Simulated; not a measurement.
## LaSi2Ru3: does it carry moments?

Several magnetic starts are tried on LaSi2Ru3.

Calculated with an electronic-structure code; PBE with U = 1.8 eV on Ru d, ortho-atomic projectors; plane waves, U on orthogonalised atomic orbitals unless named otherwise, collinear spin, no spin–orbit coupling.

## (1) The structure

Symmetry: P6_3/m, No. 176, hexagonal system. Conventional cell: a = 5.676 Å, b = 5.676 Å, c = 7.120 Å, α = 90.00°, β = 90.00°, γ = 120.00°. Nearest to La lie 6 Si at 3.28 Å and 12 Ru at 3.28 to 3.42 Å and 2 La at 3.56 Å. Nearest to Si lie 6 Ru at 2.39 to 2.45 Å and 3 Si at 3.28 Å and 3 La at 3.28 Å. Nearest to Ru lie 4 Si at 2.39 to 2.45 Å and 4 Ru at 2.76 to 2.93 Å and 4 La at 3.28 to 3.42 Å. Farther neighbours are not listed.

## (2) Which atoms carry moments

One run in the crystal's own cell, under PBE with U = 1.8 eV on Ru d, ortho-atomic projectors, shows which elements keep a moment. Transition or f elements with 0.3 μB or more enter the spin model; moments induced on other atoms do not.

File input.yaml:

```yaml
crystal:
  lattice:
    - [5.676, 0.0, 0.0]
    - [-2.838, 4.915560192, 0.0]
    - [0.0, 0.0, 7.12]
  atoms:
    - { symbol: La, position: [0.0, 0.0, 0.0] }
    - { symbol: La, position: [0.0, 0.0, 0.5] }
    - { symbol: Si, position: [0.333333333, 0.666666667, 0.0] }
    - { symbol: Si, position: [0.666666667, 0.333333333, 0.5] }
    - { symbol: Si, position: [0.666666667, 0.333333333, 0.0] }
    - { symbol: Si, position: [0.333333333, 0.666666667, 0.5] }
    - { symbol: Ru, position: [0.48, 0.99, 0.25], spin: 1.5 }
    - { symbol: Ru, position: [0.49, 0.48, 0.75], spin: 1.5 }
    - { symbol: Ru, position: [0.01, 0.49, 0.25], spin: 1.5 }
    - { symbol: Ru, position: [0.52, 0.01, 0.75], spin: 1.5 }
    - { symbol: Ru, position: [0.51, 0.52, 0.25], spin: 1.5 }
    - { symbol: Ru, position: [0.99, 0.51, 0.75], spin: 1.5 }
magnetization:
  spin_polarized: true
kpoints:
  mp_grid: { grid: [8, 8, 6] }
hamiltonian:
  xc: pbe
  hubbard:
    sites: [{ species: Ru, l: d, u_eff: 1.8 }]
    projectors: ortho-atomic
scf:
  occupations: { method: fermi_dirac, width: 0.1 }
output:
  eigenvalues: true
```

Run with:

```bash
$ dft run input.yaml --threads 8 --pin off --max-ram 61440MiB --backend cuda --events-out ev --progress --plain --runs-dir out --max-vram 78GiB
```

Numbers of over 12 decimals in the logs are rounded to 6 here.

The log of the run:

```text
Engine: dft, aarch64-unknown-linux-gnu
Pseudopotentials: kind: paw
Pseudopotential: La, paw, valence charge 11, recommended cutoff 420 eV (normal), La.paw
Pseudopotential: Si, paw, valence charge 4, recommended cutoff 420 eV (normal), Si.paw
Pseudopotential: Ru, paw, valence charge 16, recommended cutoff 420 eV (normal), Ru.paw
Functional definition: PBE
  parameter kappa = 0.804
  parameter beta = 0.066725
  exchange = pbe_x(kappa = kappa, mu = beta*pi^2/3)
  correlation = pbe_c(beta = beta)
[...]
Crystal: 12 atoms, lattice volume = 198.653 Å³
Basis set: ecut = 420 eV, 3899 PW (Γ)
Bands: 86, of which v1, the nominal top of the filled ones, is band 67 counted from 1 (66 counted from 0)
Symmetry: 12 space group operations
Space group: P63/m (ITA 176), of the structure as read, at distance tolerance 5.8e-5 Å
Magnetic group: BNS 176.143 (UNI 1373), of the structure as read, at distance tolerance 5.8e-5 Å
k-points: 48 of 384
Non-local potential: La, projectors of the file, l = 0: 3, l = 1: 2, l = 2: 2, l = 3: 3
Non-local potential: Si, projectors of the file, l = 0: 2, l = 1: 2, l = 2: 2
Non-local potential: Ru, projectors of the file, l = 0: 3, l = 1: 2, l = 2: 2, l = 3: 1
PAW form: soft (Blöchl's): semilocal exchange-correlation on the pseudo side does not see the compensation charge
PAW one-centre angular grid: La, 590 points (default); XC on 64 Gauss nodes
PAW one-centre angular grid: Si, 110 points (default); XC on 64 Gauss nodes
PAW one-centre angular grid: Ru, 590 points (default); XC on 64 Gauss nodes
Initial density: superposition of atomic densities (chi_scale 0.1, normalization cell, long waves kept (reshape's long-wave potential 0.00 eV rms))
Starting moments: Σ|m| = 9 μB on 6 of 12 sites
Initial wavefunctions: pseudopotential atomic-orbital guess
[...]
Functional: x = pbe(κ = 0.804, μ = 0.219515), c = pbe(β = 0.066725)
SCF iter   1: F=—  HF=-50325.558481 eV  |F-HF|=—  |Δ(HF+E_count)|=         —  Δρ=1.01e-1 (↑1.01e-1 ↓8.36e-2)  dr2=1.39e2  dr2_m=5.24e-1  M=5.195 μB ∫|m|=6.865 μB  β_m=0.30  ethr=3.10e-3  ⟨swp⟩=5.0  Hψ=27457  notcnv=0
preconditioner: auto → Kerker (q_TF=auto, 2.555 Å⁻¹)  [metal: Δε(μ)=0.003 eV  Ē_g=6.421 eV  σ=0.100 eV  W_gap=0.01  n_scr=52 (ndim 8)  ℏωp=23.9 eV  f_vac=0.000  D(μ)=12.47/eV (n_scr^D=108)]
spin=Collinear: Kerker preconditioning applied to the charge; magnetization (m = ρ↑ − ρ↓) channel mixes plain (no charge-response kernel on spin).
SCF iter   2: F=—  HF=-50312.680998 eV  |F-HF|=—  |Δ(HF+E_count)|=    1.29e1  Δρ=3.65e-2 (↑3.65e-2 ↓2.15e-2)  dr2=5.07e0  dr2_m=5.83e-1  M=3.833 μB ∫|m|=5.312 μB  β_m=0.30  ethr=3.10e-3  ⟨swp⟩=4.9  Hψ=22304  notcnv=0  defer=1
[...]
SCF 1 converged in 20 iterations: F = -50313.261913 eV  dr2 = 3.28e-11
[...]
Starting moments: Σ|m| = 19.74 μB on 8 of 12 sites
[...]
SCF 2 converged in 21 iterations: F = -50313.261913 eV  dr2 = 1.69e-11
[...]
SCF converged after 20 iterations
[...]
Free energy (F): -50313.261913 eV
Harris-Foulkes:  -50313.261913 eV  (|F-HF|=2.18e-11)
Internal energy: -50312.993057 eV  (E = F + TS)
E sigma→0 (E₀):  -50313.127485 eV
Entropy (-TS):   -0.268856 eV (-22.405 meV/atom)
Fermi energy:    16.167287 eV
--- Per-component energies (eV) ---
  E_band       = -726.028736
  E_kinetic    = 3671.725882
  E_local      = -11833.961492  (includes V_loc(G=0)·N_el)
  E_nonlocal   = 2364.915662
  E_hartree    = 4252.730960
  E_xc         = -1654.763290
  E_vxc        = -1933.416988  (∫ρ·V_xc dr)
  E_hubbard    = 9.659945  (on-site DFT+U / exact-exchange correction)
  E_vhub       = -21.646725  (the Hubbard potential's part of the band-sum identity)
  E_paw        = -33656.427835  (= ΣΔE_a)
  E_vpaw       = -1479.105568  (= ΣTr[D̂ρ^β])
  E_aug_tail   = -0.000993  (compensation charges beyond the density's cutoff)
  E_ewald      = -13466.871894
  E_smearing   = -0.268856  (= −TS)
  E_closure    = 0.000000  (closes the sum)
  Σ components = -50313.261913   (vs F -50313.261913, Δ=0.00e0)
--- Band table (eV; the first three rows and the last of 96) ---
  k-point 0 ↑: bands = ["-55.3966", "-55.3947", "-55.3468", "-55.3468", "-55.3460", "-55.3460", "-25.9772", "-25.9698", "-25.5871", "-25.5871", "-25.5849", "-25.5849", "-25.5671", "-25.5266", "-25.4978", "-25.4978", "-25.4659", "-25.4659", "-25.1493", "-25.1493", "-25.1464", "-25.1464", "-25.0154", "-25.0135", "-15.7613", "-15.6363", "-0.1867", "0.4333", "0.4333", "0.5269", "0.5269", "0.9919", "5.7576", "7.6107", "8. [...]
  k-point 1 ↑: bands = ["-55.3964", "-55.3948", "-55.3468", "-55.3468", "-55.3461", "-55.3461", "-25.9768", "-25.9704", "-25.5870", "-25.5870", "-25.5851", "-25.5851", "-25.5644", "-25.5293", "-25.4956", "-25.4956", "-25.4681", "-25.4681", "-25.1492", "-25.1492", "-25.1466", "-25.1466", "-25.0153", "-25.0136", "-15.7532", "-15.6450", "-0.1158", "0.4393", "0.4393", "0.5205", "0.5205", "0.9029", "5.8541", "7.6888", "7. [...]
  k-point 2 ↑: bands = ["-55.3960", "-55.3950", "-55.3466", "-55.3466", "-55.3462", "-55.3462", "-25.9755", "-25.9718", "-25.5866", "-25.5866", "-25.5855", "-25.5855", "-25.5571", "-25.5368", "-25.4899", "-25.4899", "-25.4739", "-25.4739", "-25.1486", "-25.1486", "-25.1472", "-25.1472", "-25.0149", "-25.0140", "-15.7309", "-15.6684", "0.0828", "0.4560", "0.4560", "0.5029", "0.5029", "0.6686", "6.1375", "7.1779", "7.9 [...]
  k-point 47 ↓: bands = ["-55.3801", "-55.3801", "-55.3607", "-55.3607", "-55.3455", "-55.3455", "-25.8367", "-25.8367", "-25.7076", "-25.7076", "-25.5574", "-25.5574", "-25.5256", "-25.5256", "-25.5035", "-25.5035", "-25.4821", "-25.4821", "-25.1801", "-25.1801", "-25.1172", "-25.1172", "-25.0686", "-25.0686", "-15.6995", "-15.6995", "0.3861", "0.3861", "0.4244", "0.4244", "0.4448", "0.4448", "7.6523", "7.6523", "7. [...]
Occupation matrices written to <dir>
```

It took 6.3 s on 1 × NVIDIA GB200 with 8 threads of Arm Neoverse V2, shared host; peak memory 1.5 GiB.

The column dr2 measures how far the density is from self-consistency, as an energy; F and HF (Harris–Foulkes) agree once it is small.

No atom keeps a moment above 0.05 μB.

The run ends non-magnetic; no element reaches 0.3 μB.

## (3) Parallel+++++ start

The parallel start is run again with a narrower occupation width, which is kinder to small moments.

input.yaml, as its differences from that of step 2:

```diff
@@ -28,3 +28,3 @@
 scf:
-  occupations: { method: fermi_dirac, width: 0.1 }
+  occupations: { method: fermi_dirac, width: 0.08 }
 output:
```

The log of the run:

```text
[...]
Crystal: 12 atoms, lattice volume = 198.653 Å³
Basis set: ecut = 420 eV, 3899 PW (Γ)
Bands: 86, of which v1, the nominal top of the filled ones, is band 67 counted from 1 (66 counted from 0)
[... 1 set-up line left out ...]
[...]
k-points: 48 of 384
[...]
Starting moments: Σ|m| = 9 μB on 6 of 12 sites
[...]
SCF iter   1: F=—  HF=-50325.483601 eV  |F-HF|=—  |Δ(HF+E_count)|=         —  Δρ=1.01e-1 (↑1.01e-1 ↓8.31e-2)  dr2=1.37e2  dr2_m=5.19e-1  M=5.216 μB ∫|m|=6.869 μB  β_m=0.30  ethr=3.10e-3  ⟨swp⟩=5.1  Hψ=27564  notcnv=0
[...]
SCF iter   2: F=—  HF=-50312.635552 eV  |F-HF|=—  |Δ(HF+E_count)|=    1.28e1  Δρ=3.66e-2 (↑3.66e-2 ↓2.15e-2)  dr2=5.18e0  dr2_m=5.83e-1  M=3.847 μB ∫|m|=5.323 μB  β_m=0.30  ethr=3.10e-3  ⟨swp⟩=4.7  Hψ=20535  notcnv=0  defer=3
[...]
SCF iter   8: F=—  HF=-50313.040015 eV  |F-HF|=—  |Δ(HF+E_count)|=   5.91e-2  Δρ=7.70e-3 (↑6.51e-3 ↓7.70e-3)  dr2=8.03e-3  dr2_m=9.15e-2  M=2.076 μB ∫|m|=3.088 μB  β_m=0.30  ethr=1.56e-6  ⟨swp⟩=2.2  Hψ=15214  notcnv=0  defer=125
[...]
SCF iter   9: F=—  HF=-50313.080578 eV  |F-HF|=—  |Δ(HF+E_count)|=   4.06e-2  Δρ=6.62e-3 (↑5.70e-3 ↓6.62e-3)  dr2=5.86e-3  dr2_m=6.84e-2  M=1.933 μB ∫|m|=2.878 μB  β_m=0.40  ethr=1.56e-6  ⟨swp⟩=2.4  Hψ=14206  notcnv=0  defer=130
[...]
SCF iter  21: F=-50313.213633 eV  HF=-50313.213633 eV  |F-HF|=0.00e0  |Δ(HF+E_count)|=  7.71e-10  Δρ=1.39e-7 (↑1.21e-7 ↓1.39e-7)  dr2=3.67e-11  dr2_m=1.54e-11  M=0.000 μB ∫|m|=0.000 μB  ethr=1.00e-12  ⟨swp⟩=1.8  Hψ=23247  notcnv=0
SCF 1 converged in 21 iterations: F = -50313.213633 eV  dr2 = 3.67e-11
[...]
Starting moments: Σ|m| = 19.74 μB on 8 of 12 sites
[...]
SCF 2 converged in 21 iterations: F = -50313.213633 eV  dr2 = 2.70e-10
[...]
SCF converged after 21 iterations
[...]
Free energy (F): -50313.213633 eV
[...]
Internal energy: -50313.042491 eV  (E = F + TS)
E sigma→0 (E₀):  -50313.128062 eV
Entropy (-TS):   -0.171142 eV (-14.262 meV/atom)
Fermi energy:    16.162919 eV
[...]
--- Band table (eV; the first three rows and the last of 96) ---
[...]
Occupation matrices written to <dir>
```

Wall time 6.4 s (1 × NVIDIA GB200 with 8 threads); peak memory 1.5 GiB.

No atom keeps a moment above 0.05 μB.

The run ends non-magnetic.

## (4) Compensated +++−−− start

Some crystals lose a parallel moment but keep an opposed one, so this pattern is tried.

input.yaml, as its differences from that of step 3:

```diff
@@ -15,5 +15,5 @@
     - { symbol: Ru, position: [0.01, 0.49, 0.25], spin: 1.5 }
-    - { symbol: Ru, position: [0.52, 0.01, 0.75], spin: 1.5 }
-    - { symbol: Ru, position: [0.51, 0.52, 0.25], spin: 1.5 }
-    - { symbol: Ru, position: [0.99, 0.51, 0.75], spin: 1.5 }
+    - { symbol: Ru, position: [0.52, 0.01, 0.75], spin: -1.5 }
+    - { symbol: Ru, position: [0.51, 0.52, 0.25], spin: -1.5 }
+    - { symbol: Ru, position: [0.99, 0.51, 0.75], spin: -1.5 }
 magnetization:
```

The log of the run:

```text
[...]
Crystal: 12 atoms, lattice volume = 198.653 Å³
Basis set: ecut = 420 eV, 3899 PW (Γ)
Bands: 86, of which v1, the nominal top of the filled ones, is band 67 counted from 1 (66 counted from 0)
Symmetry: 2 space group operations
[...]
k-points: 136 of 384 (time reversal used)
[...]
Starting moments: Σ|m| = 9 μB on 6 of 12 sites
[...]
SCF 2 converged in 31 iterations: F = -50313.213633 eV  dr2 = 4.16e-10
[...]
SCF converged after 27 iterations
[...]
Free energy (F): -50313.213633 eV
[...]
Internal energy: -50313.042491 eV  (E = F + TS)
E sigma→0 (E₀):  -50313.128062 eV
Entropy (-TS):   -0.171142 eV (-14.262 meV/atom)
Fermi energy:    16.162917 eV
[...]
--- Band table (eV; the first three rows and the last of 272) ---
[...]
Occupation matrices written to <dir>
```

Run time: 27 s. Hardware: 1 × NVIDIA GB200 with 8 threads; peak memory 3.6 GiB; 2.6 min of CPU time.

No atom keeps a moment above 0.05 μB.

The run ends non-magnetic.

## (5) Compensated ++−+−− start

Some crystals lose a parallel moment but keep an opposed one, so this pattern is tried.

input.yaml, as its differences from that of step 4:

```diff
@@ -14,4 +14,4 @@
     - { symbol: Ru, position: [0.49, 0.48, 0.75], spin: 1.5 }
-    - { symbol: Ru, position: [0.01, 0.49, 0.25], spin: 1.5 }
-    - { symbol: Ru, position: [0.52, 0.01, 0.75], spin: -1.5 }
+    - { symbol: Ru, position: [0.01, 0.49, 0.25], spin: -1.5 }
+    - { symbol: Ru, position: [0.52, 0.01, 0.75], spin: 1.5 }
     - { symbol: Ru, position: [0.51, 0.52, 0.25], spin: -1.5 }
```

The log of the run:

```text
[...]
Crystal: 12 atoms, lattice volume = 198.653 Å³
Basis set: ecut = 420 eV, 3899 PW (Γ)
Bands: 86, of which v1, the nominal top of the filled ones, is band 67 counted from 1 (66 counted from 0)
[... 1 set-up line left out ...]
[...]
k-points: 136 of 384 (time reversal used)
[...]
Starting moments: Σ|m| = 9 μB on 6 of 12 sites
[...]
SCF 2 converged in 37 iterations: F = -50313.213633 eV  dr2 = 1.04e-10
[...]
SCF converged after 29 iterations
[...]
Free energy (F): -50313.213633 eV
[...]
Internal energy: -50313.042491 eV  (E = F + TS)
E sigma→0 (E₀):  -50313.128062 eV
Entropy (-TS):   -0.171142 eV (-14.262 meV/atom)
Fermi energy:    16.162917 eV
[...]
--- Band table (eV; the first three rows and the last of 272) ---
[...]
Occupation matrices written to <dir>
```

It took 30 s on 1 × NVIDIA GB200 with 8 threads; peak memory 3.6 GiB.

No atom keeps a moment above 0.05 μB.

The run ends non-magnetic.

## (6) What came out

* start “parallel ++++++”: non-magnetic
* start “compensated +++−−−”: non-magnetic
* start “compensated ++−+−−”: non-magnetic

LaSi2Ru3 keeps no moment at this level from any start that finished.

[Logs and program files are shortened in this print: banners, set-up blocks, solver, clock and traceback lines can be left out without a mark of their own.]

[Logs are printed without paths, hosts, clocks, repeated set-up lines and the standing remarks that a program may print on its own settings, such as how far it seeks lower states.]

[Hosts, paths, dates, database ids (printed as entryN), source tags and the programs' standing remarks are cut or masked in the printed files.]

[Where a cell is said to come from a database of computed structures, the database is the Materials Project.]
